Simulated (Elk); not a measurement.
# MgTe (F-43m): optical spectra by all-electron TDDFT kernels and BSE, part 2 of 2

Wanted: ε₂ and ε(0) of MgTe (F-43m) at five levels, with cost.

Elk 11.2.3 (patched build); PBE with a scissors shift, linear response and BSE, all-electron APW+lo. Known limits of the many-body steps: not at the basis limit; bindings not settled in the k mesh.

So far. Step 7 (Bootstrap kernel): ε(0) = 5.37, tallest peak 18.5 at 4.81 eV. Step 8 (Adiabatic LDA kernel): ε(0) = 5.08, tallest peak 18.2 at 5.81 eV.

### 10. BSE

Level of this step: Bethe-Salpeter equation on PBE with a scissors shift, all-electron APW+lo (Elk).

Light makes an electron and a hole together. The Bethe-Salpeter equation adds their screened attraction and their exchange, in a window of bands around the gap.

The input, elk.in:

```
tasks
  185
  186
  187

xctype
  20

rgkmax
  8.5

gmaxvr
  18.0

lmaxapw
  10

lmaxo
  8

nxlo
  2

lorbcnd
  .true.

autolinengy
  .true.

tshift
  .false.

ngridk
  4 4 4

vkloff
  0.05 0.15 0.25

nempty
  10

swidth
  0.00551

scissor
  0.04099

gmaxrf
  2.5

wplot
  250 100 0
  0.0 0.4605

optcomp
  1 1
  2 2
  3 3

nvbse
  3

ncbse
  3

sppath
  './'

avec
  0.0000000000 6.1075926123 6.1075926123
  6.1075926123 0.0000000000 6.1075926123
  6.1075926123 6.1075926123 0.0000000000

atoms
  2
  'Mg.in'
  1
  0.0000000000 0.0000000000 0.0000000000
  'Te.in'
  1
  0.7500000000 0.7500000000 0.7500000000
```

On the command line:

```console
$ OMP_NUM_THREADS=4 elk > log
```

Numbers of over 12 decimals in the logs are rounded to 6 here.

The program printed:

```text
┌─────────────────────────────────┐
│ Elk code version 11.2.3 started │
└─────────────────────────────────┘

Info(readinput): the functional depends on the density's gradient
 muffin-tin radial points multiplied by    2.00000
 (not where nrmtscf is given)

┌────────────────────┐
│ Current task : 185 │
└────────────────────┘

Info(writehmlbse): setting up BSE Hamiltonian matrix
Info(hmlxbse): 1 of 64 k-points
Info(hmlxbse): 3 of 64 k-points
[... further progress lines ...]

Info(writehmlbse): BSE Hamiltonian matrix written to HMLBSE.OUT

┌────────────────────┐
│ Current task : 186 │
└────────────────────┘
Info(writeevbse): diagonalising the BSE Hamiltonian matrix

Info(writeevbse):
 BSE eigenvectors and eigenvalues written to EVBSE.OUT
 BSE eigenvalues written to EIGVAL_BSE.OUT

┌────────────────────┐
│ Current task : 187 │
└────────────────────┘

Info(dielectric_bse):
 dielectric tensor written to EPSILON_BSE_ij.OUT
 for components
  i = 1, j = 1
  i = 2, j = 2
  i = 3, j = 3

┌──────────────────┐
│ Elk code stopped │
└──────────────────┘
```

Elapsed: 51 s, on 4 threads of Arm Neoverse V1, shared host; peak memory 0.18 GiB; 3.7 min of CPU time.

ε(0) = 5.92, tallest peak 23.8 at 4.16 eV; lowest state 3.243 eV.

The ε₂, BSE has structure finer than the step of the table below, so its rows give means over 0.25 eV, whole bins alone (the curve runs from 0 to 12.5 eV). Peaks (eV: height): 3.258: 7.44, 4.160: 23.8, 5.163: 16.0, 6.616: 6.72.

Broadening 0.15 eV; scissors 1.12 eV from TB09; shifted mesh; transition window only; mean of xx, yy and zz. Limits: finite bands, cutoff and mesh; exciton not shown settled in the k mesh. ε₂, BSE against photon energy; means over each step:

photon energy (eV), ε₂, BSE and a bar:
```
     0.25        0.0 
     0.50        0.0 
     0.75        0.1 
     1.00        0.1 
     1.25        0.1 
     1.50        0.1 
     1.75        0.2 
     2.00        0.3 
     2.25        0.4 #
     2.50        0.6 #
     2.75        1.0 #
     3.00        2.5 ####
     3.25        6.5 ##########
     3.50        4.6 #######
     3.75        4.3 ######
     4.00       12.8 ###################
     4.25       20.1 ##############################
     4.50        9.6 ##############
     4.75        8.3 ############
     5.00       12.3 ##################
     5.25       13.0 ###################
     5.50        6.2 #########
     5.75        3.7 #####
     6.00        3.1 #####
     6.25        3.8 ######
     6.50        5.8 #########
     6.75        5.6 ########
     7.00        4.0 ######
     7.25        3.0 ####
     7.50        2.6 ####
     7.75        2.4 ####
     8.00        2.1 ###
     8.25        1.6 ##
     8.50        1.4 ##
     8.75        1.2 ##
     9.00        0.8 #
     9.25        0.5 #
     9.50        0.4 #
     9.75        0.3 
    10.00        0.2 
    10.25        0.2 
    10.50        0.1 
    10.75        0.1 
    11.00        0.1 
    11.25        0.1 
    11.50        0.1 
    11.75        0.0 
    12.00        0.0 
    12.25        0.0
```

### 11. BSE, triplet (no exchange term)

elk.in, as its differences from that of step 10:

```diff
@@ -65,2 +65,5 @@
 
+hxbse
+  .false.
+
 sppath
```

On the command line:

```console
$ OMP_NUM_THREADS=4 elk > log
```

The program printed:

```text
┌─────────────────────────────────┐
│ Elk code version 11.2.3 started │
└─────────────────────────────────┘

Info(readinput): the functional depends on the density's gradient
 muffin-tin radial points multiplied by    2.00000
 (not where nrmtscf is given)

┌────────────────────┐
│ Current task : 185 │
└────────────────────┘

Info(writehmlbse): setting up BSE Hamiltonian matrix
Info(hmldbse): 1 of 64 k-points
Info(hmldbse): 2 of 64 k-points
[... further progress lines ...]

Info(writehmlbse): BSE Hamiltonian matrix written to HMLBSE.OUT

┌────────────────────┐
│ Current task : 186 │
└────────────────────┘
Info(writeevbse): diagonalising the BSE Hamiltonian matrix

Info(writeevbse):
 BSE eigenvectors and eigenvalues written to EVBSE.OUT
 BSE eigenvalues written to EIGVAL_BSE.OUT

┌────────────────────┐
│ Current task : 187 │
└────────────────────┘

Info(dielectric_bse):
 dielectric tensor written to EPSILON_BSE_ij.OUT
 for components
  i = 1, j = 1
  i = 2, j = 2
  i = 3, j = 3

┌──────────────────┐
│ Elk code stopped │
└──────────────────┘
```

Wall time 42 s (4 threads); peak memory 0.18 GiB; 2.8 min of CPU time.

The lowest triplet lies at 3.218 eV; without spin-orbit coupling triplets are dark, so no spectrum is read.

### 12. BSE, no direct term

elk.in, as its differences from that of step 11:

```diff
@@ -65,3 +65,3 @@
 
-hxbse
+hdbse
   .false.
```

On the command line:

```console
$ OMP_NUM_THREADS=4 elk > log
```

The program printed:

```text
┌─────────────────────────────────┐
│ Elk code version 11.2.3 started │
└─────────────────────────────────┘

Info(readinput): the functional depends on the density's gradient
 muffin-tin radial points multiplied by    2.00000
 (not where nrmtscf is given)

┌────────────────────┐
│ Current task : 185 │
└────────────────────┘

Info(writehmlbse): setting up BSE Hamiltonian matrix
Info(hmlxbse): 1 of 64 k-points
Info(hmlxbse): 3 of 64 k-points
[... further progress lines ...]

Info(writehmlbse): BSE Hamiltonian matrix written to HMLBSE.OUT

┌────────────────────┐
│ Current task : 186 │
└────────────────────┘
Info(writeevbse): diagonalising the BSE Hamiltonian matrix

Info(writeevbse):
 BSE eigenvectors and eigenvalues written to EVBSE.OUT
 BSE eigenvalues written to EIGVAL_BSE.OUT

┌────────────────────┐
│ Current task : 187 │
└────────────────────┘

Info(dielectric_bse):
 dielectric tensor written to EPSILON_BSE_ij.OUT
 for components
  i = 1, j = 1
  i = 2, j = 2
  i = 3, j = 3

┌──────────────────┐
│ Elk code stopped │
└──────────────────┘
```

It took 12 s on 4 threads; peak memory 0.18 GiB.

ε(0) = 4.76, tallest peak 17.9 at 5.91 eV; lowest state 3.736 eV.

### 13. BSE, fewer transitions

elk.in, as its differences from that of step 12:

```diff
@@ -60,9 +60,6 @@
 nvbse
-  3
+  2
 
 ncbse
-  3
-
-hdbse
-  .false.
+  2
```

On the command line:

```console
$ OMP_NUM_THREADS=4 elk > log
```

The program printed:

```text
┌─────────────────────────────────┐
│ Elk code version 11.2.3 started │
└─────────────────────────────────┘

Info(readinput): the functional depends on the density's gradient
 muffin-tin radial points multiplied by    2.00000
 (not where nrmtscf is given)

┌────────────────────┐
│ Current task : 185 │
└────────────────────┘

Info(writehmlbse): setting up BSE Hamiltonian matrix
Info(hmlxbse): 1 of 64 k-points
Info(hmlxbse): 2 of 64 k-points
[... further progress lines ...]

Info(writehmlbse): BSE Hamiltonian matrix written to HMLBSE.OUT

┌────────────────────┐
│ Current task : 186 │
└────────────────────┘
Info(writeevbse): diagonalising the BSE Hamiltonian matrix

Info(writeevbse):
 BSE eigenvectors and eigenvalues written to EVBSE.OUT
 BSE eigenvalues written to EIGVAL_BSE.OUT

┌────────────────────┐
│ Current task : 187 │
└────────────────────┘

Info(dielectric_bse):
 dielectric tensor written to EPSILON_BSE_ij.OUT
 for components
  i = 1, j = 1
  i = 2, j = 2
  i = 3, j = 3

┌──────────────────┐
│ Elk code stopped │
└──────────────────┘
```

It took 35 s on 4 threads; peak memory 0.17 GiB; 2.5 min of CPU time.

ε(0) = 5.21, tallest peak 24.1 at 4.21 eV; lowest state 3.248 eV.

### 14. BSE, beyond Tamm-Dancoff

elk.in, as its differences from that of step 13:

```diff
@@ -60,6 +60,9 @@
 nvbse
-  2
+  3
 
 ncbse
-  2
+  3
+
+bsefull
+  .true.
```

On the command line:

```console
$ OMP_NUM_THREADS=4 elk > log
```

The program printed:

```text
┌─────────────────────────────────┐
│ Elk code version 11.2.3 started │
└─────────────────────────────────┘

Info(readinput): the functional depends on the density's gradient
 muffin-tin radial points multiplied by    2.00000
 (not where nrmtscf is given)

┌────────────────────┐
│ Current task : 185 │
└────────────────────┘

Info(writehmlbse): setting up BSE Hamiltonian matrix
Info(hmlxbse): 1 of 64 k-points
Info(hmlxbse): 3 of 64 k-points
[... further progress lines ...]

Info(writehmlbse): BSE Hamiltonian matrix written to HMLBSE.OUT

┌────────────────────┐
│ Current task : 186 │
└────────────────────┘
Info(writeevbse): diagonalising the BSE Hamiltonian matrix

Info(writeevbse):
 BSE eigenvectors and eigenvalues written to EVBSE.OUT
 BSE eigenvalues written to EIGVAL_BSE.OUT

┌────────────────────┐
│ Current task : 187 │
└────────────────────┘

Info(dielectric_bse):
 dielectric tensor written to EPSILON_BSE_ij.OUT
 for components
  i = 1, j = 1
  i = 2, j = 2
  i = 3, j = 3

┌──────────────────┐
│ Elk code stopped │
└──────────────────┘
```

The job ended after 88 s (4 threads; peak memory 0.2 GiB; 5.8 min of CPU time).

ε(0) = 5.94, tallest peak 24.0 at 4.16 eV; lowest state 3.243 eV.

### 15. BSE, more valence bands than there are

elk.in, as its differences from that of step 14:

```diff
@@ -60,3 +60,3 @@
 nvbse
-  3
+  200
 
@@ -64,5 +64,2 @@
   3
-
-bsefull
-  .true.
```

On the command line:

```console
$ OMP_NUM_THREADS=4 elk > log
```

The program printed:

```text
┌─────────────────────────────────┐
│ Elk code version 11.2.3 started │
└─────────────────────────────────┘

Info(readinput): the functional depends on the density's gradient
 muffin-tin radial points multiplied by    2.00000
 (not where nrmtscf is given)

┌────────────────────┐
│ Current task : 185 │
└────────────────────┘

Error(genidxbse): not enough valence states, reduce nvbse
```

It took 0.74 s on 4 threads; peak memory 0.14 GiB.

The run stopped with an error after 0.74 s.

The program's words: Error(genidxbse): not enough valence states, reduce nvbse

The fault put into this input: more valence bands than there are.

### 16. The spectra together

All on the shifted 4×4×4 mesh, broadened by 0.15 eV. Times are wall times on 4 threads of Arm Neoverse V1, shared host, good to a factor of about two. BSE times leave out the screening step.

```tsv
level	ε(0)	tallest peak (eV)	height	lowest state (eV)	binding (eV)	time
independent particles	5.53	5.81	22.6	-	-	2 s
RPA with local fields	4.79	5.86	17.5	-	-	7 s
bootstrap kernel	5.37	4.81	18.5	-	-	7.1 s
adiabatic LDA kernel	5.08	5.81	18.2	-	-	9.7 s
BSE	5.92	4.16	23.8	3.243	0.484	51 s
BSE, triplet (no exchange term)	-	-	-	3.218	0.509	42 s
BSE, no direct term	4.76	5.91	17.9	3.736	-0.010	12 s
BSE, fewer transitions	5.21	4.21	24.1	3.248	0.479	35 s
BSE, beyond Tamm-Dancoff	5.94	4.16	24.0	3.243	0.484	88 s
```

### 17. Results

- PBE gap: 2.42 eV
- TB09 gap: 3.53 eV (loop not fully converged; the shift rests on it)
- lowest exciton, BSE: 3.24 eV (not settled in the k mesh)
- kernel nearest to BSE: bootstrap kernel

**Reading.** Judged by the weight under ε₂ up to 1 eV above the direct gap, bootstrap kernel comes nearest to BSE (40 % of it); the others hold 25 % (adiabatic LDA kernel), 23 % (independent particles) and 20 % (RPA with local fields). BSE puts the lowest exciton at 3.24 eV, 0.48 eV under the least direct gap on this mesh; one mesh cell's Coulomb term is 0.52 eV, so the binding is not shown settled. Local fields lower ε(0) from 5.53 to 4.79. BSE gives 5.92 from its narrow window of bands, against 4.76 without the direct term. No kernel puts its tallest peak under the direct gap; smaller peaks under it are not judged by this test. The variant «triplet (no exchange term)» moves the lowest state by −0.025 eV. The variant «no direct term» moves the lowest state by +0.493 eV. The variant «fewer transitions» moves the lowest state by +0.005 eV. The variant «beyond Tamm-Dancoff» moves the lowest state by under 1 meV. The mesh is coarse, so peak shapes are jagged and only trends between levels carry over. The shifted mesh breaks the symmetry, so axes that should agree can differ.

[Paths, hosts, dates, memory and timing lines, banners, echoed tables and standing remarks are left out of the program output.]

[Logs are printed without paths, hosts, clocks, repeated set-up lines and the standing remarks that a program may print on its own settings, such as how far it seeks lower states.]

[Runs of the session that timed out or met a known fault of the program may be left out.]

[Hosts, paths, dates, database ids (printed as entryN), source tags and the programs' standing remarks are cut or masked in the printed files.]
